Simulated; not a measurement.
# SrAl2S4 (Cccm): V_Al, q = +1, part 2 of 2

One charge state (+1) of a vacancy in SrAl2S4 (Cccm), run in a cell of 56 host atoms with 1 Al taken out.

Plane-wave PAW DFT, PBEsol; relaxation and single points of a defect supercell at fixed charge in a uniform background.

So far. Step 2 (Geometry, PBEsol): Among the atoms that came to bonding distance: S53–S47 2.18 Å (from 3.44); S27–S30 2.17 Å (from 3.42).

**3. Single point on the relaxed structure**

Level of this step: plane-wave PAW DFT, PBEsol; single point of a charged defect supercell on the structure relaxed with PBEsol.

Defect states can disperse in a cell of this size, so the energy is taken again at a 2×2×2 shifted mesh, on the relaxed structure. This run also reports how far each state near the gap is spread.

The sampling is now a 2×2×2 shifted mesh.

qp1.point/input.yaml reads:

```yaml
crystal:
  checkpoint: "../qp1.relax.run"
  host: checkpoint
total_charge: 1
basis:
  ecutwfc: 420
  xc_grid: 2
hamiltonian:
  xc: pbesol
kpoints:
  mp_grid: { grid: [2, 2, 2], shift: [0.5, 0.5, 0.5] }
scf:
  occupations: { method: fermi_dirac, width: 0.01 }
  max_iter: 100
output:
  forces: true
  eigenvalues: true
  charged_corrections:
    epsilon: [5.15, 4.65, 4.64]
    static_epsilon: [9.32, 8.46, 7.92]
    defect_position: [0.619155, 0.380845, 0.62021]
  eigenstates: { localisation: true }
  populations: true
checkpoint:
  read: "../qp1.relax.run"
  write: "../qp1.point.run"
  compress: false
  write_wavefunctions: false
  write_every: 100000
```

Started as:

```sh
$ dft run input.yaml --threads 8 --pin off --max-ram 22609MiB --backend cpu --events-out ev --progress --plain --runs-dir out
```

Numbers of over 12 decimals in the logs are rounded to 6 here.

What it wrote:

```text
[...]
crystal.checkpoint: the structure is that of <dir>, a `relax` run, at its step 9: its result, under pbesol at a charge of 1 e; 55 atoms read, 0 with a starting moment; crystal.structure_sha256 for this input is
[...]
Crystal: 55 atoms, lattice volume = 1277.713 Å³
Basis set: ecut = 420 eV, 24919 PW (Γ), exchange–correlation on 200×162×160 points (8 copies of the dense FFT grid, shifted against one another)
Bands: 213, of which v1, the nominal top of the filled ones, is band 158 counted from 1 (157 counted from 0)
Symmetry: 1 space group operations
[...]
k-points: 4 of 8 (time reversal used)
[...]
Stability of the state it starts from, as read at its close in the unpolarized treatment: not read negative (Ritz values of 1 − χ₀K, real part plus size of imaginary part, from 1.1 to 1.5, by its mixing steps under no symmetry)
[...]
iter 1 solved again at ethr=6.60e-7 eV; its pass at ethr=3.10e-3 eV (dr2=2.09e-3 eV) is discarded
[...]
SCF iter   6: F=-64204.791260 eV  HF=-64204.791260 eV  |F-HF|=4.96e-8  |Δ(HF+E_count)|=   2.66e-7  Δρ=1.20e-6  dr2=4.15e-8  ethr=3.16e-11  ⟨swp⟩=12.0  Hψ=4518  notcnv=0
SCF 1 converged in 6 iterations: F = -64204.791260 eV  dr2 = 4.15e-8
[...]
SCF converged after 6 iterations
Free energy (F): -64204.791260 eV
[...]
Internal energy: -64204.791260 eV  (E = F + TS)
E sigma→0 (E₀):  -64204.791260 eV
Fermi energy:    5.785358 eV
[...]
--- Forces (eV/Å), atoms counted from 1 ---
  atom   1  Sr     0.00004152    -0.00154091    -0.00403340
  atom   2  Sr    -0.00221875    -0.00394918     0.00399955
  [... 1 atom left out ...]
  atom   4  Sr     0.00069445     0.00348362     0.00421272
  [... 3 atoms left out ...]
  atom   8  Sr    -0.00292828     0.01169283     0.00121396
  [... 4 atoms left out ...]
  atom  13  Al    -0.00045825    -0.01164504     0.00572750
  atom  14  Al    -0.02112800     0.02164628     0.00725217
  [... 12 atoms left out ...]
  atom  27  S      0.03031557     0.01251351    -0.00001856
  [... 2 atoms left out ...]
  atom  30  S     -0.01036502     0.00208211     0.00648151
  [... 11 atoms left out ...]
  atom  42  S     -0.04794462     0.00618117     0.00419476
  [... 4 atoms left out ...]
  atom  47  S      0.02151572    -0.00440344    -0.02134058
  [... 3 atoms left out ...]
  atom  51  S      0.00137792    -0.00701641     0.00297952
  [... 1 atom left out ...]
  atom  53  S     -0.03197535    -0.00813758     0.00615448
  [... 2 atoms left out ...]
  max |Σ_I F_I| component: 2.14e-5 eV/Å
[...]
F Makov-Payne    = n/a  (the rows are of the electrons' constant alone; dft place-levels tells what screens the charge)
[...]
--- Band table (eV) ---
[...]
[... further k-points left out ...]
--- Löwdin populations: 55 sites ---
  site symbol       q [e]
     0     Sr      8.3169
     1     Sr      8.3190
  [... 1 atom left out ...]
     3     Sr      8.3277
  [... 3 atoms left out ...]
     7     Sr      8.3276
  [... 4 atoms left out ...]
    12     Al      2.4708
    13     Al      2.4583
  [... 12 atoms left out ...]
    26      S      6.2599
  [... 2 atoms left out ...]
    29      S      6.2966
  [... 11 atoms left out ...]
    41      S      6.5748
  [... 4 atoms left out ...]
    46      S      6.2589
  [... 3 atoms left out ...]
    50      S      6.5749
  [... 1 atom left out ...]
    52      S      6.2615
  [... 2 atoms left out ...]
  spilling = 0.012543 (of n_electrons = 316.000000)
```

It took 44 s on 8 threads of Arm Neoverse V2, shared host; peak memory 4.8 GiB.

Under PBEsol at a 2×2×2 shifted mesh the largest force component on this structure is 0.05 eV/Å.

States next to the filling edge at the first k-point, on the run's own zero (eigenstates.tsv). The participation number counts the atoms that a state is spread over, of 55; bands count from 0.

| spin | band | energy (eV) | occupation | participation | largest share on | share |
| --- | --- | --- | --- | --- | --- | --- |
| both | 152 | 4.031 | 2.00 | 31.4 | S43 | 0.06 |
| both | 153 | 4.097 | 2.00 | 9.3 | S30 | 0.27 |
| both | 154 | 4.173 | 2.00 | 13.0 | S30 | 0.19 |
| both | 155 | 4.224 | 2.00 | 24.8 | S43 | 0.07 |
| both | 156 | 4.267 | 2.00 | 24.0 | S36 | 0.07 |
| both | 157 | 4.713 | 2.00 | 6.4 | S30 | 0.25 |
| both | 158 | 6.850 | 0.00 | 4.8 | S53 | 0.31 |
| both | 159 | 6.887 | 0.00 | 5.0 | S30 | 0.31 |
| both | 160 | 8.268 | 0.00 | 19.9 | Al14 | 0.16 |
| both | 161 | 8.335 | 0.00 | 43.6 | Sr4 | 0.05 |
| both | 162 | 8.416 | 0.00 | 45.3 | Sr8 | 0.05 |

Under PBEsol at the first k-point of a 2×2×2 shifted mesh, the highest filled state is spread over 6 of 55 atoms, and the lowest empty one, 2.14 eV above it, is spread over 5 of 55 atoms.

Löwdin populations of the atoms near the centre, and their excess over far atoms of the same element, which can also hold differences between inequivalent host sites (the log counts sites from 0):

```
atom  distance from the centre (Å)  electrons  excess
 S47                          1.70      6.259  -0.304
 S53                          1.70      6.261  -0.302
 S30                          1.75      6.297  -0.266
 S27                          1.84      6.260  -0.303
Al13                          3.20      2.471   0.027
Al14                          3.36      2.458   0.014
 Sr8                          3.69      8.328   0.011
 Sr4                          3.69      8.328   0.011
```

From the caveats of place-levels on the PBEsol run of this state at a 2×2×2 shifted mesh, each cut to its opening words:

- charge +1: its displacements don't fall off away from the defect: farther atoms stand 0.041 Å off the host's places

**4. What came out**

* charge: +1
* total moment: none, the run has no spin polarisation
* energy gained in the first finished relaxation of this state as set up: 2.91 eV, from the randomly displaced start
* largest displacement from the ideal sites: 0.77 Å
* atoms nearest to the centre: S 1.70, S 1.70, S 1.75, S 1.84, Al 3.20, Al 3.36 Å
* correction by place-levels, image charge and alignment (PBEsol): 0.10 eV
* highest filled state at the first k-point: spread over 6 of 55 atoms
* lowest empty state at the first k-point: 2.14 eV above it, spread over 5 of 55 atoms

**Reading.** At charge +1 the cell relaxes by 2.91 eV from its start (a figure that depends in part on that start) in its first finished relaxation; after the last one (PBEsol) atoms stand up to 0.77 Å from the ideal sites; at the first k-point the highest filled state is spread over 6 of 55 atoms and the lowest empty one lies 2.14 eV above it. place-levels (PBEsol) holds charge +1 at 0 μB (lowest) and 2 μB (0.49 eV over the lowest), and puts (+1/0) at 0.77 eV above the valence top, with a gap of 3.80 eV. The energy fell by 2.908 eV from the randomly displaced start; against the sites as typed, S30 ends farthest off, by 0.77 Å, once the mean shift is taken out. Against a neutral run at the same places, place-levels reads the difference in charge as narrow (1.57 Å where it is widest against the cell, wide from 1.60 Å); the carrier so read can be that of either run. Limits: PBEsol makes the gap too small and tends to spread out bound carriers.

[Logs are printed without paths, hosts, clocks, repeated set-up lines and the standing remarks that a program may print on its own settings, such as how far it seeks lower states.]

[Hosts, paths, dates, database ids (printed as entryN), source tags and the programs' standing remarks are cut or masked in the printed files.]

[A defect's name tells the site on which it was built; relaxed atoms can leave that site.]

[For some hosts the program warned that the k-mesh of the response run may be too coarse for force constants and the static dielectric constant; such warnings are not shown here.]
